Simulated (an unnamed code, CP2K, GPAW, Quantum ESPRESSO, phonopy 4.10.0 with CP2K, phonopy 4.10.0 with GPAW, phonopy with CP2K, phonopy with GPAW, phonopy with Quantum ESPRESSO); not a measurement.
# CdS (Fm-3m): zone-centre modes from displaced atoms, part 2 of 2

Is this structure of CdS (Fm-3m) stable at the zone centre, and do the programs agree?

Quantum ESPRESSO 7.5; DFT LDA, scalar-relativistic, plane waves, JTH PAW pseudopotentials (first level; the others are named where they enter).

So far, highest optical zone-centre mode (no LO-TO term) (cm⁻¹): step 5 (from forces to phonons, Quantum ESPRESSO LDA (own cell)) 156.

## 8. Force constants by phonopy, GPAW LDA (own cell)

Level of this step: DFT LDA, scalar-relativistic, plane waves, GPAW PAW setups (phonopy 4.10.0 with GPAW).

Contents of phonons.py:

```python
import numpy as np
import phonopy

ph = phonopy.load('phonopy_disp.yaml', produce_fc=False, is_nac=False)
f = np.load('forces.npy')
ph.forces = f - f.mean(axis=1, keepdims=True)
ph.produce_force_constants()
ph.symmetrize_force_constants()
ph.run_qpoints([[0, 0, 0]])
print('THz', np.round(ph.qpoints.frequencies[0], 3))
ph.set_irreps([0, 0, 0], degeneracy_tolerance=0.05)
ph.show_irreps()
```

Command:

```sh
> python phonons.py
```

Output:

```text
THz [0.    0.    0.    4.607 4.607 4.607]

-------------------------------
  Irreducible representations
-------------------------------
q-point: [0. 0. 0.]
Point group: m-3m
Point group at q-point: m-3m

Original rotation matrices:

     1         2         3         4         5         6
 --------  --------  --------  --------  --------  --------
  1  0  0  -1  0  0   1  1  1  -1 -1 -1   0  1  0   0 -1  0
  0  1  0   0 -1  0   0  0 -1   0  0  1   1  0  0  -1  0  0
  0  0  1   0  0 -1  -1  0  0   1  0  0  -1 -1 -1   1  1  1

     7         8         9        10        11        12
 --------  --------  --------  --------  --------  --------
  0  0 -1   0  0  1   0  0  1   0  0 -1  -1  0  0   1  0  0
  1  1  1  -1 -1 -1  -1 -1 -1   1  1  1   0 -1  0   0  1  0
  0 -1  0   0  1  0   1  0  0  -1  0  0   1  1  1  -1 -1 -1

    13        14        15        16        17        18
 --------  --------  --------  --------  --------  --------
 -1 -1 -1   1  1  1   0 -1  0   0  1  0   0  0  1   0  0 -1
  0  0  1   0  0 -1  -1  0  0   1  0  0   0  1  0   0 -1  0
  0  1  0   0 -1  0   0  0 -1   0  0  1  -1 -1 -1   1  1  1

    19        20        21        22        23        24
 --------  --------  --------  --------  --------  --------
 -1  0  0   1  0  0  -1 -1 -1   1  1  1   0 -1  0   0  1  0
  0  0 -1   0  0  1   1  0  0  -1  0  0   1  1  1  -1 -1 -1
  0 -1  0   0  1  0   0  0  1   0  0 -1  -1  0  0   1  0  0

    25        26        27        28        29        30
 --------  --------  --------  --------  --------  --------
  1  0  0  -1  0  0   1  1  1  -1 -1 -1   0  1  0   0 -1  0
 -1 -1 -1   1  1  1   0 -1  0   0  1  0   0  0  1   0  0 -1
  0  1  0   0 -1  0   0  0 -1   0  0  1   1  0  0  -1  0  0

    31        32        33        34        35        36
 --------  --------  --------  --------  --------  --------
  0  0 -1   0  0  1  -1 -1 -1   1  1  1   0 -1  0   0  1  0
[...]
37        38        39        40        41        42
 --------  --------  --------  --------  --------  --------
[...]
43        44        45        46        47        48
 --------  --------  --------  --------  --------  --------
[...]
Transformation matrix:

-0.500  0.000 -0.500
 0.000  0.500  0.500
 0.500  0.500  0.000

Rotation matrices after transformation matrix:

     E         i        C4        S4       C4^2       sgh
 --------  --------  --------  --------  --------  --------
[...]
C4        S4       C4^2       sgh       C2        sgd
 --------  --------  --------  --------  --------  --------
[...]
C4^2       sgh       C2        sgd       C3        S6
 --------  --------  --------  --------  --------  --------
[...]
C2        sgd       C3        S6        C4        S4
 --------  --------  --------  --------  --------  --------
[...]
C3        S6        C2        sgd       C3        S6
 --------  --------  --------  --------  --------  --------
[...]
C4        S4        C3        S6        C4        S4
 --------  --------  --------  --------  --------  --------
[...]
0  1  0   0 -1  0   0  0  1   0  0 -1   0  0  1   0  0 -1
  1  0  0  -1  0  0   1  0  0  -1  0  0   0 -1  0   0  1  0

    C3        S6        C2        sgd       C3        S6
 --------  --------  --------  --------  --------  --------
  0 -1  0   0  1  0  -1  0  0   1  0  0   0 -1  0   0  1  0
  0  0  1   0  0 -1   0  0  1   0  0 -1   0  0 -1   0  0  1
 -1  0  0   1  0  0   0  1  0   0 -1  0   1  0  0  -1  0  0

    C2        sgd       C3        S6        C4        S4
 --------  --------  --------  --------  --------  --------
 -1  0  0   1  0  0   0  1  0   0 -1  0   1  0  0  -1  0  0
  0  0 -1   0  0  1   0  0 -1   0  0  1   0  0 -1   0  0  1
  0 -1  0   0  1  0  -1  0  0   1  0  0   0  1  0   0 -1  0

Character table:

  1 (  -0.000): T1u
    ( 3,   0.0) ( 3, 180.0) ( 1,   0.0) ( 1, 180.0) ( 1, 180.0) ( 1,   0.0)
    ( 1,   0.0) ( 1, 180.0) ( 1, 180.0) ( 1,   0.0) ( 1, 180.0) ( 1,   0.0)
    ( 1, 180.0) ( 1,   0.0) ( 1, 180.0) ( 1,   0.0) ( 0,   0.0) ( 0,   0.0)
    ( 1, 180.0) ( 1,   0.0) ( 0,   0.0) ( 0,   0.0) ( 1,   0.0) ( 1, 180.0)
    ( 0,   0.0) ( 0,   0.0) ( 1, 180.0) ( 1,   0.0) ( 0,   0.0) ( 0,   0.0)
    ( 1,   0.0) ( 1, 180.0) ( 0,   0.0) ( 0,   0.0) ( 1,   0.0) ( 1, 180.0)
    ( 0,   0.0) ( 0,   0.0) ( 1, 180.0) ( 1,   0.0) ( 0,   0.0) ( 0,   0.0)
    ( 1, 180.0) ( 1,   0.0) ( 0,   0.0) ( 0,   0.0) ( 1,   0.0) ( 1, 180.0)

  4 (   4.607): T1u
    ( 3,   0.0) ( 3, 180.0) ( 1,   0.0) ( 1, 180.0) ( 1, 180.0) ( 1,   0.0)
    ( 1,   0.0) ( 1, 180.0) ( 1, 180.0) ( 1,   0.0) ( 1, 180.0) ( 1,   0.0)
    ( 1, 180.0) ( 1,   0.0) ( 1, 180.0) ( 1,   0.0) ( 0,   0.0) ( 0,   0.0)
    ( 1, 180.0) ( 1,   0.0) ( 0,   0.0) ( 0,   0.0) ( 1,   0.0) ( 1, 180.0)
    ( 0,   0.0) ( 0,   0.0) ( 1, 180.0) ( 1,   0.0) ( 0,   0.0) ( 0,   0.0)
    ( 1,   0.0) ( 1, 180.0) ( 0,   0.0) ( 0,   0.0) ( 1,   0.0) ( 1, 180.0)
    ( 0,   0.0) ( 0,   0.0) ( 1, 180.0) ( 1,   0.0) ( 0,   0.0) ( 0,   0.0)
    ( 1, 180.0) ( 1,   0.0) ( 0,   0.0) ( 0,   0.0) ( 1,   0.0) ( 1, 180.0)
```

Numbers from this step:

* highest optical zone-centre mode (no LO-TO term): 153.7 cm⁻¹
* lowest optical zone-centre mode: 153.7 cm⁻¹

No LO-TO term; unit eigenvectors of the mass-weighted matrix. The modes at Γ (shares of kinetic energy by element, %):

```
mode  frequency (cm⁻¹)  symmetry  Cd %  S %
   1               0.0       T1u    78   22
   2               0.0       T1u    78   22
   3               0.0       T1u    78   22
   4             153.7       T1u    22   78
   5             153.7       T1u    22   78
   6             153.7       T1u    22   78
```

The highest optical mode goes from 155.9 cm⁻¹ in the first level to 153.7 cm⁻¹ in its own cell, of the same volume.

## 9. Side by side: Quantum ESPRESSO LDA JTH PAW 40 (own cell) and GPAW LDA 500 (own cell)

Modes are matched by rank at each shared wavevector, so modes of unlike symmetry can be paired where their order differs.

Worked out from the results:

```
root-mean-square difference : 2.24 cm⁻¹
largest difference          : 2.24 cm⁻¹
```

Mode numbers are those of the first run; the acoustic modes at Γ are left out. Frequencies side by side, by row:

| q (reciprocal lattice) | mode | Quantum ESPRESSO LDA JTH PAW 40 (own cell) (cm⁻¹) | GPAW LDA 500 (own cell) (cm⁻¹) |
| --- | --- | --- | --- |
| 0 0 0 | 4 | 155.9 | 153.7 |
| 0 0 0 | 5 | 155.9 | 153.7 |
| 0 0 0 | 6 | 155.9 | 153.7 |

The largest difference on the solved modes is 2.2 cm⁻¹, 1.4 % of the first level's highest frequency.

## 10. Relaxing the cell, CP2K LDA DZVP-MOLOPT-SR-GTH

A level has its own equilibrium cell, which is sought here; levels that aren't relaxed below take the first one's cell. Gaussian orbitals (DZVP-MOLOPT-SR-GTH) carry the states and a plane-wave grid the density; both limit the forces.

This step: DFT LDA, Gaussian and plane waves, DZVP-MOLOPT-SR-GTH basis, GTH pseudopotentials (CP2K 2026.2).

Contents of relax.py:

```python
import os
import numpy as np
from ase.io import read, write
from ase.units import Rydberg
from ase.calculators.cp2k import CP2K
from ase.constraints import FixSymmetry
from ase.optimize import BFGS
from ase.filters import FrechetCellFilter

INP = '''&FORCE_EVAL
 &DFT
  &XC
   &XC_FUNCTIONAL PADE
   &END
  &END
  &MGRID
   REL_CUTOFF 60
  &END
  &QS
   EPS_DEFAULT 1E-12
  &END
  &KPOINTS
   SCHEME MONKHORST-PACK 14 14 14
   GAMMA_CENTERED T
  &END
  &SCF
   EPS_SCF 2E-8
   SCF_GUESS ATOMIC
   ADDED_MOS 8
   &DIAGONALIZATION
   &END
   &MIXING
    METHOD BROYDEN_MIXING
    ALPHA 0.2
    NBUFFER 10
   &END
   &SMEAR
    METHOD FERMI_DIRAC
    ELECTRONIC_TEMPERATURE 1160
   &END
  &END
 &END
&END'''

def calculator(label):
    return CP2K(command='mpirun -n 4 cp2k.psmp -s', label=label, xc=None, basis_set='DZVP-MOLOPT-SR-GTH', basis_set_file='BASIS_MOLOPT',
                potential_file='GTH_POTENTIALS', pseudo_potential='GTH-PADE', cutoff=800 * Rydberg, max_scf=200,
                stress_tensor=True, print_level='MEDIUM', inp=INP)

atoms = read('POSCAR')
atoms.set_constraint(FixSymmetry(atoms, symprec=1e-3))
atoms.calc = calculator('relax')
opt = BFGS(FrechetCellFilter(atoms), trajectory='relax.traj')
if not opt.run(fmax=0.002, steps=80):
    raise RuntimeError('relaxation not converged')
print('cell', atoms.cell.cellpar().round(4), 'volume per atom', round(atoms.get_volume() / len(atoms), 4))
```

Contents of POSCAR:

```
Cd S 
 1.0000000000000000
    -2.6679221000000002    0.0000000000000000    2.6679221000000002
     0.0000000000000000    2.6679221000000006    2.6679221000000002
    -2.6679221000000002    2.6679221000000011    0.0000000000000000
 Cd  S  
   1   1
Direct
 -0.0000000000000000  0.0000000000000000 -0.0000000000000000
  0.5000000000000000  0.5000000000000001  0.5000000000000000
```

Command:

```sh
> python relax.py
```

Output:

```text
[clock times left out]
Step          Energy          fmax
BFGS:    0    -1532.750900        0.286269
BFGS:    1    -1532.753997        0.218734
BFGS:    2    -1532.758442        0.006616
BFGS:    3    -1532.758446        0.000158
cell [ 3.8066  3.8066  3.8066 60.     60.     60.    ] volume per atom 19.5021
```

Hardware: 4 MPI ranks of Arm Neoverse V2, shared host.

Step by step:

| step | energy less that of the first step (eV) | volume (Å³) |
| --- | --- | --- |
| 1 | 0.0000 | 37.98 |
| 2 | -0.0031 | 38.21 |
| 3 | -0.0075 | 38.98 |
| 4 | -0.0075 | 39.00 |

```
conventional cell, symmetrised  before  after  change
                         a (Å)   5.336  5.383  +0.9 %
                         b (Å)   5.336  5.383  +0.9 %
                         c (Å)   5.336  5.383  +0.9 %
              volume (Å³/atom)   18.99  19.50  +2.7 %
```

Final coordinates:

```xyz
2
Lattice="-2.6917 0.0000 2.6917 0.0000 2.6917 2.6917 -2.6917 2.6917 0.0000" Properties=species:S:1:pos:R:3 pbc="T T T"
Cd    0.0000    0.0000    0.0000
S    -2.6917    2.6917    2.6917
```

Numbers from this step:

- volume per atom: 19.50 Å³

Its volume is 2.7 % above that of the first level.

## 11. Forces on displaced atoms, CP2K LDA DZVP-MOLOPT-SR-GTH (own cell)

Contents of forces.py:

```python
import os
import numpy as np
from ase.io import read, write
from ase.units import Rydberg
from ase.calculators.cp2k import CP2K
from glob import glob

INP = '''&FORCE_EVAL
 &DFT
  &XC
   &XC_FUNCTIONAL PADE
   &END
  &END
  &MGRID
   REL_CUTOFF 60
  &END
  &QS
   EPS_DEFAULT 1E-12
  &END
  &KPOINTS
   SCHEME MONKHORST-PACK 14 14 14
   GAMMA_CENTERED T
  &END
  &SCF
   EPS_SCF 2E-8
   SCF_GUESS ATOMIC
   ADDED_MOS 8
   &DIAGONALIZATION
   &END
   &MIXING
    METHOD BROYDEN_MIXING
    ALPHA 0.2
    NBUFFER 10
   &END
   &SMEAR
    METHOD FERMI_DIRAC
    ELECTRONIC_TEMPERATURE 1160
   &END
  &END
 &END
&END'''

def calculator(label):
    return CP2K(command='mpirun -n 4 cp2k.psmp -s', label=label, xc=None, basis_set='DZVP-MOLOPT-SR-GTH', basis_set_file='BASIS_MOLOPT',
                potential_file='GTH_POTENTIALS', pseudo_potential='GTH-PADE', cutoff=800 * Rydberg, max_scf=200,
                stress_tensor=False, print_level='MEDIUM', inp=INP)

forces = []
for name in sorted(glob('POSCAR-*')):
    atoms = read(name, format='vasp')
    atoms.calc = calculator(name.replace('POSCAR', 'disp'))
    forces.append(atoms.get_forces())
    print(name, 'energy', round(atoms.get_potential_energy(), 6), 'eV  largest force', round(float(abs(forces[-1]).max()), 5), 'eV/A', flush=True)
    atoms.calc.close()
np.save('forces.npy', np.array(forces))
```

Contents of POSCAR:

```
Cd S 
 1.0000000000000000
    -2.6917027000000013    0.0000000000000000    2.6917027000000013
     0.0000000000000000    2.6917027000000013    2.6917027000000013
    -2.6917027000000013    2.6917027000000013    0.0000000000000000
 Cd  S  
   1   1
Direct
 -0.0000000000000000  0.0000000000000000 -0.0000000000000000
  0.5000000000000000  0.5000000000000000  0.5000000000000000
```

Contents of displace.py:

```python
import phonopy
from phonopy.interface.calculator import read_crystal_structure, write_supercells_with_displacements

cell, info = read_crystal_structure('POSCAR', interface_mode='vasp')
ph = phonopy.Phonopy(cell, supercell_matrix=[1, 1, 1], primitive_matrix='P')
ph.generate_displacements(distance=0.03)
write_supercells_with_displacements('vasp', ph.supercell, ph.supercells_with_displacements)
ph.save('phonopy_disp.yaml')
print(len(ph.supercells_with_displacements), 'displaced supercells of', len(ph.supercell), 'atoms')
```

Command:

```sh
> python displace.py
> python forces.py
```

Output:

```text
POSCAR-001 energy -1532.757568 eV  largest force 0.04141 eV/A
POSCAR-002 energy -1532.757568 eV  largest force 0.04141 eV/A
```

Hardware: 4 MPI ranks.

The largest force component is 0.041 eV/Å.

## 12. From forces to phonons, CP2K LDA DZVP-MOLOPT-SR-GTH (own cell)

phonons.py is that of step 8.

Command:

```sh
> python phonons.py
```

Output:

```text
THz [-0.     0.     0.     4.373  4.373  4.373]

-------------------------------
  Irreducible representations
-------------------------------
q-point: [0. 0. 0.]
Point group: m-3m
Point group at q-point: m-3m

Original rotation matrices:

     1         2         3         4         5         6
 --------  --------  --------  --------  --------  --------
  1  0  0  -1  0  0   1  1  1  -1 -1 -1   0  1  0   0 -1  0
  0  1  0   0 -1  0   0  0 -1   0  0  1   1  0  0  -1  0  0
  0  0  1   0  0 -1  -1  0  0   1  0  0  -1 -1 -1   1  1  1

     7         8         9        10        11        12
 --------  --------  --------  --------  --------  --------
[...]
13        14        15        16        17        18
 --------  --------  --------  --------  --------  --------
[...]
37        38        39        40        41        42
[...]
43        44        45        46        47        48
[...]
Transformation matrix:

-0.500  0.000 -0.500
 0.000  0.500  0.500
 0.500  0.500  0.000

[...]
C4        S4       C4^2       sgh       C2        sgd
[...]
C4^2       sgh       C2        sgd       C3        S6
[...]
C2        sgd       C3        S6        C4        S4
[...]
C3        S6        C2        sgd       C3        S6
[...]
C4        S4        C3        S6        C4        S4
[...]
C3        S6        C2        sgd       C3        S6
 --------  --------  --------  --------  --------  --------
[...]
C2        sgd       C3        S6        C4        S4
 --------  --------  --------  --------  --------  --------
[...]
0  0 -1   0  0  1   0  0 -1   0  0  1   0  0 -1   0  0  1
  0 -1  0   0  1  0  -1  0  0   1  0  0   0  1  0   0 -1  0

Character table:

  1 (  -0.000): T1u
    ( 3,   0.0) ( 3, 180.0) ( 1,   0.0) ( 1, 180.0) ( 1, 180.0) ( 1,   0.0)
    ( 1,   0.0) ( 1, 180.0) ( 1, 180.0) ( 1,   0.0) ( 1, 180.0) ( 1,   0.0)
    ( 1, 180.0) ( 1,   0.0) ( 1, 180.0) ( 1,   0.0) ( 0,   0.0) ( 0,   0.0)
[...]
4 (   4.373): T1u
[...]
( 0,   0.0) ( 0,   0.0) ( 1, 180.0) ( 1,   0.0) ( 0,   0.0) ( 0,   0.0)
    ( 1, 180.0) ( 1,   0.0) ( 0,   0.0) ( 0,   0.0) ( 1,   0.0) ( 1, 180.0)
```

Numbers from this step:

```yaml
highest_optical_zone_centre_mode_no_lo_to_term: 145.9 cm⁻¹
lowest_optical_zone_centre_mode: 145.9 cm⁻¹
```

No LO-TO term; unit eigenvectors of the mass-weighted matrix. Modes at Γ, with each element's share of the kinetic energy:

| mode | frequency (cm⁻¹) | symmetry | Cd % | S % |
| --- | --- | --- | --- | --- |
| 1 | 0.0 | T1u | 78 | 22 |
| 2 | 0.0 | T1u | 78 | 22 |
| 3 | 0.0 | T1u | 78 | 22 |
| 4 | 145.9 | T1u | 22 | 78 |
| 5 | 145.9 | T1u | 22 | 78 |
| 6 | 145.9 | T1u | 22 | 78 |

The highest optical mode goes from 156 cm⁻¹ in the first level to 146 cm⁻¹, in a cell 2.7 % larger, which alone would push it that way.

## 13. The two compared: Quantum ESPRESSO LDA JTH PAW 40 (own cell) and CP2K LDA DZVP-MOLOPT-SR-GTH 800 (own cell)

Worked out from the results:

```yaml
root_mean_square_difference: 10.04 cm⁻¹
largest_difference: 10.04 cm⁻¹
```

Optical modes, paired by symmetry label. Frequencies side by side, by row:

```csv
q (reciprocal lattice),mode,Quantum ESPRESSO LDA JTH PAW 40 (own cell) (cm⁻¹),CP2K LDA DZVP-MOLOPT-SR-GTH 800 (own cell) (cm⁻¹)
0 0 0,4,155.9,145.9
0 0 0,5,155.9,145.9
0 0 0,6,155.9,145.9
```

The largest difference on the solved modes is 10.0 cm⁻¹, 6.4 % of the first level's highest frequency, on a mode that goes from 156 to 146 cm⁻¹.

## 14. The ladder

Results are set side by side.

Optical modes at the zone centre, no LO-TO term. Levels:

| level | volume (Å³/atom) | highest (cm⁻¹) | median (cm⁻¹) | lowest optical (cm⁻¹) | imaginary modes |
| --- | --- | --- | --- | --- | --- |
| Quantum ESPRESSO LDA JTH PAW 40 (own cell) | 18.99 | 155.9 | 155.9 | 155.9 | 0 |
| GPAW LDA 500 (own cell) | 18.99 | 153.7 | 153.7 | 153.7 | 0 |
| CP2K LDA DZVP-MOLOPT-SR-GTH 800 (own cell) | 19.5 | 145.9 | 145.9 | 145.9 | 0 |

The highest mode spans 145.9 to 155.9 cm⁻¹ over the rows.

## 15. Results

```
space group after relaxation                                                : Fm-3m
highest and lowest optical mode, Quantum ESPRESSO LDA JTH PAW 40 (own cell) : 156 and 156 cm⁻¹
highest and lowest optical mode, GPAW LDA 500 (own cell)                    : 154 and 154 cm⁻¹
highest and lowest optical mode, CP2K LDA DZVP-MOLOPT-SR-GTH 800 (own cell) : 146 and 146 cm⁻¹
highest optical zone-centre mode (no LO-TO term) (first level)              : 155.9 cm⁻¹
```

**Reading.** With Quantum ESPRESSO LDA the optical modes of CdS at the zone centre lie at 156 cm⁻¹, so it is stable at Γ. Each in its own relaxed cell, GPAW LDA 500 misses Quantum ESPRESSO LDA JTH PAW 40 by 1.4 %, and CP2K LDA DZVP-MOLOPT-SR-GTH 800, the farthest, misses it by 6.4 % of its highest frequency (root mean square). GPAW LDA 500 (own cell) and CP2K LDA DZVP-MOLOPT-SR-GTH 800 (own cell) stand 5.0 % apart by the same measure. Where modes are paired by rank, a crossing of modes can hide larger changes than these shares show. No row of the table has an imaginary mode at the zone centre; other wavevectors were not solved. These are harmonic frequencies at zero temperature: anharmonic shifts and linewidths and thermal expansion are left out. The functional closes or nearly closes the gap here, so the crystal was run with smearing as for a metal, whatever it is in nature. The unnamed code's run uses PAW files made for PBE under another functional. The structure comes from a database and need not be the phase that is stable at ambient conditions. The electrons are smeared by 0.0999611 and 0.1 eV in the forces, which acts like an electron temperature; in a metal or semimetal, modes can move by several per cent with it and with the k mesh.

[Host names and launcher messages were left out of these logs when they were recorded.]

[Logs are printed without paths, hosts, clocks, repeated set-up lines and the standing remarks that a program may print on its own settings, such as how far it seeks lower states.]

[Hosts, paths, dates, database ids (printed as entryN), source tags and the programs' standing remarks are cut or masked in the printed files.]
